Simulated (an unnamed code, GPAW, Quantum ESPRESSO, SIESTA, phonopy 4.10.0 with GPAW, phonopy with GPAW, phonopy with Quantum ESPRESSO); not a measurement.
# H (I4/mmm): bases and programs for finite displacements, part 2 of 2

How far do programs and bases agree on the phonons of H (I4/mmm)?

Quantum ESPRESSO 7.5; DFT LDA, scalar-relativistic, plane waves, PseudoDojo norm-conserving pseudopotentials (first level; the others are named where they enter).

So far, highest frequency (cm⁻¹): step 5 (from forces to phonons, Quantum ESPRESSO LDA (own cell)) 4134.

**8. Forces on displaced supercells, GPAW LDA dzp**

Level of this step: DFT LDA, scalar-relativistic, numerical atomic orbitals (dzp), GPAW PAW setups (GPAW).

Contents of forces.py:

```python
import os
import numpy as np
from ase.io import read, write
from gpaw import GPAW, FermiDirac
from glob import glob
from ase.parallel import parprint, world

def calculator(label):
    return GPAW(mode='lcao', basis='dzp', h=0.14, xc='LDA', kpts={'size': (5, 5, 5), 'gamma': True},
                occupations=FermiDirac(0.01), convergence={'density': 1e-7}, maxiter=200, txt=label + '.txt')

forces = []
for name in sorted(glob('POSCAR-*')):
    atoms = read(name, format='vasp')
    atoms.calc = calculator(name.replace('POSCAR', 'disp'))
    forces.append(atoms.get_forces())
    parprint(name, 'energy', round(atoms.get_potential_energy(), 6), 'eV  largest force', round(float(abs(forces[-1]).max()), 5), 'eV/A', flush=True)
if world.rank == 0:
    np.save('forces.npy', np.array(forces))
```

Contents of POSCAR:

```
H 
 1.0000000000000000
    -1.4046469999999995    1.4046470000000020    1.9277262000000002
     1.4046470000000002   -1.4046470000000006    1.9277262000000002
     1.4046470000000004    1.4046470000000013   -1.9277261999999993
 H  
   2
Direct
  0.8967662000000000  0.8967662000000000  0.0000000000000001
  0.1032338000000000  0.1032338000000000 -0.0000000000000000
```

Contents of displace.py:

```python
import phonopy
from phonopy.interface.calculator import read_crystal_structure, write_supercells_with_displacements

cell, info = read_crystal_structure('POSCAR', interface_mode='vasp')
ph = phonopy.Phonopy(cell, supercell_matrix=[2, 2, 2], primitive_matrix='P')
ph.generate_displacements(distance=0.02)
write_supercells_with_displacements('vasp', ph.supercell, ph.supercells_with_displacements)
ph.save('phonopy_disp.yaml')
print(len(ph.supercells_with_displacements), 'displaced supercells of', len(ph.supercell), 'atoms')
```

Run with:

```sh
$ python displace.py
$ mpirun -n 4 gpaw python forces.py
```

Output:

```text
POSCAR-001 energy -53.041574 eV  largest force 0.43624 eV/A
POSCAR-002 energy -53.041631 eV  largest force 0.40752 eV/A
```

Worked out from the results:

```
net force left over, by displaced cell : 0.00734, 0.00497 eV/Å
```

The largest force components lie between 0.41 and 0.44 eV/Å.

**9. From forces to phonons, GPAW LDA dzp**

Contents of phonons.py:

```python
import numpy as np
import phonopy

ph = phonopy.load('phonopy_disp.yaml', produce_fc=False, is_nac=False)
f = np.load('forces.npy')
ph.forces = f - f.mean(axis=1, keepdims=True)
ph.produce_force_constants()
ph.symmetrize_force_constants()
ph.run_mesh([2, 2, 2], is_gamma_center=True)
for q, w, x in zip(ph.mesh.qpoints, ph.mesh.weights, ph.mesh.frequencies):
    print('q', np.round(q, 4), 'weight', w, 'THz', np.round(x, 3))
ph.run_mesh([15, 15, 15], is_gamma_center=True)
ph.run_thermal_properties(temperatures=[100, 300], cutoff_frequency=0.05)
for t, F, S, C in zip(*ph.thermal_properties.thermal_properties):
    print(f'T {t:.0f} K  F {F:.3f} kJ/mol  S {S:.3f} J/K/mol  Cv {C:.3f} J/K/mol')
```

Run with:

```sh
$ python phonons.py
```

Output:

```text
q [0. 0. 0.] weight 1 THz [ -0.     -0.      0.      6.739   6.739 120.139]
q [-0.5  0.   0. ] weight 4 THz [ -7.646  -1.455   3.696   7.922   8.661 120.929]
q [ 0.5 -0.5  0. ] weight 2 THz [ -8.943  -7.359   7.178   8.466  10.144 120.955]
q [-0.5 -0.5  0.5] weight 1 THz [ -8.006  -8.006  -4.465   6.142   6.142 121.924]
T 100 K  F 27.907 kJ/mol  S 6.971 J/K/mol  Cv 12.069 J/K/mol
T 300 K  F 24.303 kJ/mol  S 27.342 J/K/mol  Cv 22.961 J/K/mol
```

Numbers from this step:

| Quantity | Value |
| --- | --- |
| share of modes beyond 3i cm⁻¹ on the dense interpolated mesh | 0.3253 |
| lowest frequency on the path | -298.3 cm⁻¹ |
| highest optical zone-centre mode (no LO-TO term) | 4007 cm⁻¹ |
| lowest optical zone-centre mode | 224.8 cm⁻¹ |
| lowest mode on the q mesh (acoustic ones at the zone centre apart) | -298.3 cm⁻¹ |

No LO-TO term; unit eigenvectors of the mass-weighted matrix. Modes at Γ:

| mode | frequency (cm⁻¹) |
| --- | --- |
| 1 | 0.0 |
| 2 | 0.0 |
| 3 | 0.0 |
| 4 | 224.8 |
| 5 | 224.8 |
| 6 | 4007.4 |

Displacements in mode 5 (224.8 cm⁻¹), the largest set to 1:
```
H1   1.00 -0.76  0.00
H2  -1.00  0.76  0.00
```

Displacements in mode 6 (4007.4 cm⁻¹), the largest set to 1:
```
H1   0.00  0.00  1.00
H2   0.00  0.00 -1.00
```

Frequencies (cm⁻¹) at each irreducible wavevector; negative means imaginary. Frequencies by wavevector:

| q (fractions) | star | mode 1 | mode 2 | mode 3 | mode 4 | mode 5 | mode 6 |
| --- | --- | --- | --- | --- | --- | --- | --- |
| 0 0 0 | 1 | 0 | 0 | 0 | 224.8 | 224.8 | 4007 |
| -0.5 0 0 | 4 | -255 | -48.52 | 123.3 | 264.2 | 288.9 | 4034 |
| 0.5 -0.5 0 | 2 | -298.3 | -245.5 | 239.4 | 282.4 | 338.4 | 4035 |
| -0.5 -0.5 0.5 | 1 | -267.1 | -267.1 | -148.9 | 204.9 | 204.9 | 4067 |

Phonopy, no LO-TO term. Phonon branches along the path, in cm⁻¹:

| point | branch 1 | branch 2 | branch 3 | branch 4 | branch 5 | branch 6 |
| --- | --- | --- | --- | --- | --- | --- |
| Γ | 0 | 0 | 0 | 225 | 225 | 4007 |
| halfway | -199 | -99 | 169 | 200 | 287 | 4021 |
| X | -298 | -246 | 239 | 282 | 338 | 4035 |
| halfway | -270 | -242 | 211 | 306 | 344 | 4034 |
| P | -293 | 40 | 40 | 339 | 339 | 4032 |
| halfway | -275 | 35 | 108 | 302 | 310 | 4033 |
| N | -255 | -48 | 123 | 264 | 289 | 4034 |
| halfway | -184 | 56 | 169 | 182 | 265 | 4021 |
| Γ | 0 | 0 | 0 | 225 | 225 | 4007 |
| halfway | -195 | -136 | -136 | 254 | 254 | 4035 |
| M | -267 | -267 | -149 | 205 | 205 | 4067 |
| halfway | -267 | -248 | -153 | 201 | 217 | 4065 |
| S | -264 | -209 | -132 | 189 | 242 | 4059 |
| jump to S0 | -264 | -209 | -132 | 189 | 242 | 4059 |
| halfway | -179 | -126 | 109 | 237 | 250 | 4025 |
| Γ | 0 | 0 | 0 | 225 | 225 | 4007 |
| jump to X | -298 | -246 | 239 | 282 | 338 | 4035 |
| halfway | -293 | -234 | 234 | 271 | 291 | 4040 |
| R | -282 | -207 | 126 | 221 | 243 | 4052 |
| jump to G | -282 | -207 | 126 | 221 | 243 | 4052 |
| halfway | -271 | -226 | -153 | 210 | 216 | 4063 |
| M | -267 | -267 | -149 | 205 | 205 | 4067 |

The phonon branches as a text plot (rows in cm⁻¹; labels by their first letter):

```
   3976 |********************************************************
   3794 |
   3612 |
   3430 |
   3249 |
   3067 |
   2885 |
   2703 |
   2521 |
   2339 |
   2157 |
   1975 |
   1793 |
   1612 |
   1430 |
   1248 |
   1066 |
    884 |
    702 |
    520 |
    338 |  **********************     ***       ******   ****
    156 |************* ***************   ************************
    -25 |**  *       *******************            * ***    *
   -207 |  **********************    *****************   ********
         Γ       X   P      N      Γ        M S|S      Γ|X R|G  M
```

The thermal lines of the log leave the imaginary modes out and are not taken as results.

The highest mode goes from 4134 cm⁻¹ in the first level to 4067 cm⁻¹ in the same cell.

**10. Side by side: Quantum ESPRESSO LDA PseudoDojo 62 (own cell) and GPAW LDA dzp**

Modes are matched by rank at each shared wavevector, so modes of unlike symmetry can be paired where their order differs.

Numbers from this step:

```
root-mean-square difference             : 166.0 cm⁻¹
largest difference                      : 507.7 cm⁻¹
root-mean-square difference on the path : 160.4 cm⁻¹
largest difference on the path          : 507.8 cm⁻¹
```

The 12 of 21 modes that differ most. Frequencies side by side:

| q (reciprocal lattice) | mode | Quantum ESPRESSO LDA PseudoDojo 62 (own cell) (cm⁻¹) | GPAW LDA dzp (cm⁻¹) |
| --- | --- | --- | --- |
| 0 0 0 | 6 | 4076 | 4007 |
| -0.5 0 0 | 1 | -104.6 | -255 |
| -0.5 0 0 | 2 | 193 | -48.52 |
| -0.5 0 0 | 3 | 196.3 | 123.3 |
| -0.5 0 0 | 6 | 4101 | 4034 |
| 0.5 -0.5 0 | 1 | -244.7 | -298.3 |
| 0.5 -0.5 0 | 2 | 262.3 | -245.5 |
| 0.5 -0.5 0 | 6 | 4101 | 4035 |
| -0.5 -0.5 0.5 | 3 | 272.5 | -148.9 |
| -0.5 -0.5 0.5 | 4 | 272.5 | 204.9 |
| -0.5 -0.5 0.5 | 5 | 344.6 | 204.9 |
| -0.5 -0.5 0.5 | 6 | 4134 | 4067 |

Lines: Quantum ESPRESSO LDA PseudoDojo 62 (own cell). The phonon branches at the labelled points (cm⁻¹):

| point | branch 1 | branch 2 | branch 3 | branch 4 | branch 5 | branch 6 |
| --- | --- | --- | --- | --- | --- | --- |
| Γ | 0 | 0 | 0 | 172 | 172 | 4076 |
| halfway | -129 | 186 | 196 | 236 | 241 | 4088 |
| X | -245 | 262 | 272 | 294 | 333 | 4101 |
| halfway | -193 | 222 | 273 | 320 | 340 | 4100 |
| P | 100 | 100 | 273 | 341 | 341 | 4098 |
| halfway | -21 | 151 | 242 | 301 | 337 | 4100 |
| N | -105 | 193 | 196 | 251 | 338 | 4101 |
| halfway | 21 | 118 | 166 | 219 | 246 | 4088 |
| Γ | 0 | 0 | 0 | 172 | 172 | 4076 |
| halfway | -130 | -130 | 244 | 255 | 255 | 4103 |
| M | -232 | -232 | 272 | 272 | 345 | 4134 |
| halfway | -233 | -212 | 268 | 280 | 340 | 4132 |
| S | -233 | -146 | 256 | 296 | 328 | 4126 |
| S0 | -233 | -146 | 256 | 296 | 328 | 4126 |
| halfway | -135 | 161 | 182 | 240 | 260 | 4093 |
| Γ | 0 | 0 | 0 | 172 | 172 | 4076 |
| X | -245 | 262 | 272 | 294 | 333 | 4101 |
| halfway | -243 | 247 | 264 | 289 | 324 | 4106 |
| R | -238 | 92 | 268 | 302 | 316 | 4119 |
| G | -238 | 92 | 268 | 302 | 316 | 4119 |
| halfway | -234 | -190 | 271 | 281 | 336 | 4130 |
| M | -232 | -232 | 272 | 272 | 345 | 4134 |

The same for GPAW LDA dzp:

| point | branch 1 | branch 2 | branch 3 | branch 4 | branch 5 | branch 6 |
| --- | --- | --- | --- | --- | --- | --- |
| Γ | 0 | 0 | 0 | 225 | 225 | 4007 |
| X | -298 | -246 | 239 | 282 | 338 | 4035 |
| P | -293 | 40 | 40 | 339 | 339 | 4032 |
| N | -255 | -48 | 123 | 264 | 289 | 4034 |
| Γ | 0 | 0 | 0 | 225 | 225 | 4007 |
| M | -267 | -267 | -149 | 205 | 205 | 4067 |
| S | -264 | -209 | -132 | 189 | 242 | 4059 |
| S0 | -264 | -209 | -132 | 189 | 242 | 4059 |
| Γ | 0 | 0 | 0 | 225 | 225 | 4007 |
| X | -298 | -246 | 239 | 282 | 338 | 4035 |
| R | -282 | -207 | 126 | 221 | 243 | 4052 |
| G | -282 | -207 | 126 | 221 | 243 | 4052 |
| M | -267 | -267 | -149 | 205 | 205 | 4067 |

The first set of phonon branches as a text plot (rows in cm⁻¹; labels by their first letter):

```
   4042 |********************************************************
   3857 |
   3673 |
   3488 |
   3303 |
   3119 |
   2934 |
   2749 |
   2564 |
   2380 |
   2195 |
   2010 |
   1826 |
   1641 |
   1456 |
   1272 |
   1087 |
    902 |
    718 |
    533 |
    348 |     *****************         ************    *********
    163 |*******  **********************        ********   **
    -21 |****        *  ****************            ****     *
   -206 |    ********                   ************    *********
         Γ       X   P      N      Γ        M  S        X   G   M
```

Differences on the mesh leave out the acoustic modes at Γ and count each listed wavevector once.

The largest difference on the solved modes is 507.7 cm⁻¹, 12 % of the first level's highest frequency, between 262 and 245i cm⁻¹ as paired by rank.

**11. The ladder**

Results are set side by side.

No LO-TO term in any row. Ladder, by row:

| level | volume (Å³/atom) | highest (cm⁻¹) | mean of the real modes (cm⁻¹) | deepest imaginary point, path included (cm⁻¹; 0: none) | zero-point energy (eV/cell) | supercell |
| --- | --- | --- | --- | --- | --- | --- |
| Quantum ESPRESSO LDA PseudoDojo 62 (own cell) | 7.607 | 4134 | 1010 | -244.7 | – | 2x2x2 |
| GPAW LDA dzp | 7.607 | 4067 | 1163 | -298.3 | – | 2x2x2 |

The highest mode spans 4067.0 to 4134.4 cm⁻¹ over the rows.

**12. Outcome**

```json
{
  "space group after relaxation": "I4/mmm",
  "highest optical zone-centre mode (no LO-TO term) (first level)": "4076 cm⁻¹",
  "lowest mode on the q mesh (acoustic ones at the zone centre apart) (first level)": "-244.7 cm⁻¹",
  "highest frequency, Quantum ESPRESSO LDA PseudoDojo 62 (own cell)": "4134 cm⁻¹",
  "highest frequency, GPAW LDA dzp": "4067 cm⁻¹"
}
```

**Reading.** In the first level's cell, GPAW LDA dzp misses Quantum ESPRESSO LDA PseudoDojo 62 by 4.0 % of its highest frequency (root mean square). With Quantum ESPRESSO LDA, H is unstable, with a mode at 245i cm⁻¹, and its spectrum reaches 4134 cm⁻¹. Imaginary modes count as negative numbers here; near zero a small change of the force constants moves a frequency far, so these shares overstate differences in soft modes and another measure could rank the levels otherwise. Where modes are paired by rank, a crossing of modes can hide larger changes than these shares show. The relaxed volume lies over 12 % from the listed cell, so the listed entry may be faulty or another phase. No phonons were obtained from SIESTA LDA SZ. These are harmonic frequencies at zero temperature: anharmonic shifts and linewidths and thermal expansion are left out. The unnamed code's run uses PAW files made for PBE under another functional. The q mesh stands for a supercell only 5.5 Å across, so branches between the solved wavevectors are rough. The structure comes from a database and need not be the phase that is stable at ambient conditions.

[Host names and launcher messages were left out of these logs when they were recorded.]

[Logs are printed without paths, hosts, clocks, repeated set-up lines and the standing remarks that a program may print on its own settings, such as how far it seeks lower states.]

[Hosts, paths, dates, database ids (printed as entryN), source tags and the programs' standing remarks are cut or masked in the printed files.]
